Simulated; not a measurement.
# Collinear magnetic orders of MnSb

A self-consistent run ends on one state, which hangs on the start. Several orders of MnSb are therefore started and their energies compared.

Main program and level: unnamed code; PBE; plane-wave spin-polarised DFT, collinear, PAW, self-consistent single point; PAW set soft_1.

This is a report of a sequence of runs, with most program output left out.

The database entry behind the starting cell differs from later determinations by our own check (a about 0.5 % long), so it need not match the best structure at ambient conditions.

## (1) Starting point

Symmetry: P6_3/mmc, No. 194, hexagonal system. Conventional cell: a = 4.150 Å, b = 4.150 Å, c = 5.780 Å, α = 90.00°, β = 90.00°, γ = 120.00°. Mn has 6 Sb at 2.80 Å and 2 Mn at 2.89 Å nearest. Sb has 6 Mn at 2.80 Å nearest. Farther neighbours are not listed.

## (2) Run 1 (ferro ++)

A self-consistent run from these starting moments shows which magnetic state they lead to.

All moments start parallel, the simplest order.

File input.yaml:

```yaml
crystal:
  lattice:
    - [4.15, 0.0, 0.0]
    - [-2.075, 3.5940054257, 0.0]
    - [0.0, 0.0, 5.78]
  atoms:
    - { symbol: Mn, position: [0.0, 0.0, 0.0], spin: 3.5 }
    - { symbol: Mn, position: [0.0, 0.0, 0.5], spin: 3.5 }
    - { symbol: Sb, position: [0.3333333333, 0.6666666667, 0.25] }
    - { symbol: Sb, position: [0.6666666667, 0.3333333333, 0.75] }
magnetization:
  spin_polarized: true
kpoints:
  mp_grid: { grid: [8, 8, 8] }
hamiltonian:
  xc: pbe
  pseudopotentials: { kind: paw, paw: { folder: soft_1 } }
scf:
  occupations: { method: fermi_dirac, width: 0.05 }
  lower_state_search: "off"
checkpoint:
  write: ground.run
  compress: false
  write_wavefunctions: false
  write_every: 100000
```

On the command line:

```
> dft run input.yaml --threads 4 --pin off --max-ram 8192MiB --backend cpu --events-out ev --progress --plain --runs-dir out
```

The job ended after 5.2 s (4 threads of Arm Neoverse V1, shared host; peak memory 0.53 GiB; 20 s of CPU time).

Site moment by atom:

| atom | site moment (μB) |
| --- | --- |
| Mn1 | 3.44 |
| Mn2 | 3.44 |
| Sb3 | -0.13 |
| Sb4 | -0.13 |

The run ends ferromagnetic, with moments up to 3.44 μB.

## (3) Order 2, typed as antiferro +−

Now an order with opposed moments, at the same cutoff and smearing.

input.yaml: that of step 2 with these lines changed.

```diff
@@ -7,3 +7,3 @@
     - { symbol: Mn, position: [0.0, 0.0, 0.0], spin: 3.5 }
-    - { symbol: Mn, position: [0.0, 0.0, 0.5], spin: 3.5 }
+    - { symbol: Mn, position: [0.0, 0.0, 0.5], spin: -3.5 }
     - { symbol: Sb, position: [0.3333333333, 0.6666666667, 0.25] }
```

Elapsed: 7.2 s, on 4 threads; peak memory 0.6 GiB; 28 s of CPU time.

Site moment by atom:

| atom | site moment (μB) |
| --- | --- |
| Mn1 | 3.37 |
| Mn2 | -3.37 |
| Sb3 | 0.00 |
| Sb4 | 0.00 |

The run ends antiferromagnetic, with moments up to 3.37 μB, 55.5 meV an atom above the first run in free energy.

## (4) Start 3: antiferro q=(0,1/2,0) +−−+

Wavevectors q are in fractions of the reciprocal vectors of the first cell as typed.

The cell is doubled to 8 atoms to hold this order.

input.yaml, the sections that differ from step 3:

```yaml
crystal:
  lattice:
    - [4.15, 0.0, 0.0]
    - [-4.15, 7.1880108514, 0.0]
    - [0.0, 0.0, 5.78]
  atoms:
    - { symbol: Mn, position: [0.0, 0.0, 0.0], spin: 3.5 }
    - { symbol: Mn, position: [0.0, 0.5, 0.0], spin: -3.5 }
    - { symbol: Mn, position: [0.0, 0.0, 0.5], spin: -3.5 }
    - { symbol: Mn, position: [0.0, 0.5, 0.5], spin: 3.5 }
    - { symbol: Sb, position: [0.3333333333, 0.3333333334, 0.25] }
    - { symbol: Sb, position: [0.3333333333, 0.8333333333, 0.25] }
    - { symbol: Sb, position: [0.6666666667, 0.1666666666, 0.75] }
    - { symbol: Sb, position: [0.6666666667, 0.6666666666, 0.75] }
kpoints:
  mp_grid: { grid: [8, 4, 8] }
# magnetization, hamiltonian, scf, checkpoint: as in step 3
```

It took 16 s on 4 threads; peak memory 1.3 GiB; 65 s of CPU time.

Site moment by atom:

| atom | site moment (μB) |
| --- | --- |
| Mn1 | 3.41 |
| Mn2 | -3.41 |
| Mn3 | -3.41 |
| Mn4 | 3.41 |
| Sb5 | 0.00 |
| Sb6 | 0.00 |
| Sb7 | 0.00 |
| Sb8 | 0.00 |

The run ends antiferromagnetic, with moments up to 3.41 μB, 47.3 meV an atom above the first run in free energy.

## (5) Run 4 (antiferro q=(0,1/2,1/2) +−+−)

The density is converged from the given moments; the state reached depends on that start.

This order needs a doubled cell of 8 atoms.

This run holds the same structure in another cell (c 5.780 → 7.116 Å, α 90.0 → 54.3°, β 90.0 → 107.0°).

input.yaml, the sections that differ from step 4:

```yaml
crystal:
  lattice:
    - [4.15, 0.0, 0.0]
    - [-4.15, 7.1880108514, 0.0]
    - [-2.075, 3.5940054257, 5.78]
  atoms:
    - { symbol: Mn, position: [0.0, 0.0, 0.0], spin: 3.5 }
    - { symbol: Mn, position: [0.0, 0.5, 0.0], spin: -3.5 }
    - { symbol: Mn, position: [0.0, 0.75, 0.5], spin: 3.5 }
    - { symbol: Mn, position: [0.0, 0.25, 0.5], spin: -3.5 }
    - { symbol: Sb, position: [0.3333333333, 0.2083333333, 0.25] }
    - { symbol: Sb, position: [0.3333333333, 0.7083333333, 0.25] }
    - { symbol: Sb, position: [0.6666666667, 0.7916666666, 0.75] }
    - { symbol: Sb, position: [0.6666666667, 0.2916666666, 0.75] }
# magnetization, kpoints, hamiltonian, scf, checkpoint: as in step 4
```

Run time: 19 s. Hardware: 4 threads; peak memory 1.1 GiB; 73 s of CPU time.

The run ends antiferromagnetic, with moments up to 3.34 μB, 55.4 meV an atom above the first run in free energy.

## (6) Start 5: antiferro q=(0,1/2,0) +−+−

This order needs a doubled cell of 8 atoms.

input.yaml, the sections that differ from step 5:

```yaml
crystal:
  lattice:
    - [4.15, 0.0, 0.0]
    - [-4.15, 7.1880108514, 0.0]
    - [0.0, 0.0, 5.78]
  atoms:
    - { symbol: Mn, position: [0.0, 0.0, 0.0], spin: 3.5 }
    - { symbol: Mn, position: [0.0, 0.5, 0.0], spin: -3.5 }
    - { symbol: Mn, position: [0.0, 0.0, 0.5], spin: 3.5 }
    - { symbol: Mn, position: [0.0, 0.5, 0.5], spin: -3.5 }
    - { symbol: Sb, position: [0.3333333333, 0.3333333334, 0.25] }
    - { symbol: Sb, position: [0.3333333333, 0.8333333333, 0.25] }
    - { symbol: Sb, position: [0.6666666667, 0.1666666666, 0.75] }
    - { symbol: Sb, position: [0.6666666667, 0.6666666666, 0.75] }
# magnetization, kpoints, hamiltonian, scf, checkpoint: as in step 5
```

Wall time 42 s (4 threads); peak memory 1.4 GiB.

The run ends antiferromagnetic, with moments up to 3.25 μB, 44.8 meV an atom above the first run in free energy.

## (7) Order 6, typed as antiferro q=(0,0,1/2) +−+−

This order needs a doubled cell of 8 atoms.

This run holds the same structure in another cell (b 8.300 → 4.150 Å, c 5.780 → 11.560 Å).

input.yaml, the sections that differ from step 6:

```yaml
crystal:
  lattice:
    - [4.15, 0.0, 0.0]
    - [-2.075, 3.5940054257, 0.0]
    - [0.0, 0.0, 11.56]
  atoms:
    - { symbol: Mn, position: [0.0, 0.0, 0.0], spin: 3.5 }
    - { symbol: Mn, position: [0.0, 0.0, 0.5], spin: -3.5 }
    - { symbol: Mn, position: [0.0, 0.0, 0.25], spin: 3.5 }
    - { symbol: Mn, position: [0.0, 0.0, 0.75], spin: -3.5 }
    - { symbol: Sb, position: [0.3333333333, 0.6666666667, 0.125] }
    - { symbol: Sb, position: [0.3333333333, 0.6666666667, 0.625] }
    - { symbol: Sb, position: [0.6666666667, 0.3333333333, 0.375] }
    - { symbol: Sb, position: [0.6666666667, 0.3333333333, 0.875] }
kpoints:
  mp_grid: { grid: [8, 8, 4] }
# magnetization, hamiltonian, scf, checkpoint: as in step 6
```

It took 12 s on 4 threads; peak memory 0.84 GiB.

The run ends antiferromagnetic, with moments up to 3.38 μB, 24.0 meV an atom above the first run in free energy.

## (8) Ranking

Lowest of the starts tried; no proof of the ground state. Ranking, by row:

| typed order | final state | order kept | energy over the lowest (meV an atom) | energy (meV a magnetic atom) | largest moment (μB) | net moment (μB a cell) | atoms |
| --- | --- | --- | --- | --- | --- | --- | --- |
| ferro ++ | ferromagnetic | yes | 0 | 0 | 3.436 | 6.708 | 4 |
| antiferro q=(0,0,1/2) +-+- | antiferromagnetic | yes | 24.02 | 48.03 | 3.381 | 0 | 8 |
| antiferro q=(0,1/2,0) +-+- | antiferromagnetic | yes | 44.77 | 89.55 | 3.251 | 0 | 8 |
| antiferro q=(0,1/2,0) +--+ | antiferromagnetic | yes | 47.34 | 94.68 | 3.413 | 0 | 8 |
| antiferro q=(0,1/2,1/2) +-+- | antiferromagnetic | yes | 55.36 | 110.7 | 3.342 | 0 | 8 |
| antiferro +- | antiferromagnetic | yes | 55.53 | 111.1 | 3.373 | 0 | 4 |

## (9) Against a Heisenberg model

Couplings from a run on the lowest state (constrained moments), the nearest shells, then any above a tenth of the largest J:

| pair | distance (Å) | mean J (meV) | range within the shell (meV) |
| --- | --- | --- | --- |
| Mn–Mn | 2.89 | 19.2 | 0 |
| Mn–Mn | 4.15 | 6.16 | 0 |
| Mn–Mn | 5.06 | 0.125 | 0 |
| Mn–Mn | 5.78 | -5.87 | 0 |
| Mn–Mn | 7.12 | 0.345 | 0 |
| Mn–Mn | 7.19 | -0.877 | 0 |
| Mn–Mn | 7.75 | 1.69 | 0 |
| Mn–Mn | 8.30 | 0.328 | 0 |

With E = −Σ J e·e over ordered pairs, summed pair by pair out to 11.35 Å, the orders cost (meV a magnetic atom):

| typed order | self-consistent | from the couplings |
| --- | --- | --- |
| ferro ++ | 0.0 | 0.0 |
| antiferro q=(0,0,1/2) +-+- | 48.0 | 72.8 |
| antiferro q=(0,1/2,0) +-+- | 89.5 | 100.2 |
| antiferro q=(0,1/2,0) +--+ | 94.7 | 146.0 |
| antiferro q=(0,1/2,1/2) +-+- | 110.7 | 90.4 |
| antiferro +- | 111.1 | 108.2 |

## (10) Outcome

```yaml
lowest_state_found: ferromagnetic (typed ferro ++)
largest_site_moment_in_that_state: 3.44 μB
net_moment_a_cell_in_that_state: 6.71 μB
next_state: antiferromagnetic, 48.0 meV a magnetic atom higher
```

What this shows: Of the runs that finished, the ferromagnetic state from the start «ferro ++» lies lowest, with moments up to 3.44 μB, 48 meV a magnetic atom below the next, an antiferromagnetic state. The moments on Mn change by no more than 6 % between the orders, so they keep their size. The couplings rank the orders otherwise than the self-consistent runs; why was not tested.

**Limits.** Only free energies at a smearing of 0.05 eV are compared; with states at the Fermi level the differences shift at zero width. Only 6 distinct end states were reached, which is no proof of the ground state: further patterns and wavevectors are not in the ranking. The cell is a database entry; whether it is the phase that this substance takes at low temperature was not checked, so the results belong to this structure alone. The program's own search for lower states was off in the run that this rests on.

[Logs and program files are shortened in this print: banners, set-up blocks, solver, clock and traceback lines can be left out without a mark of their own.]

[Logs are printed without paths, hosts, clocks, repeated set-up lines and the standing remarks that a program may print on its own settings, such as how far it seeks lower states.]

[Hosts, paths, dates, database ids (printed as entryN), source tags and the programs' standing remarks are cut or masked in the printed files.]

[Where a cell is said to come from a database of computed structures, the database is the Materials Project.]
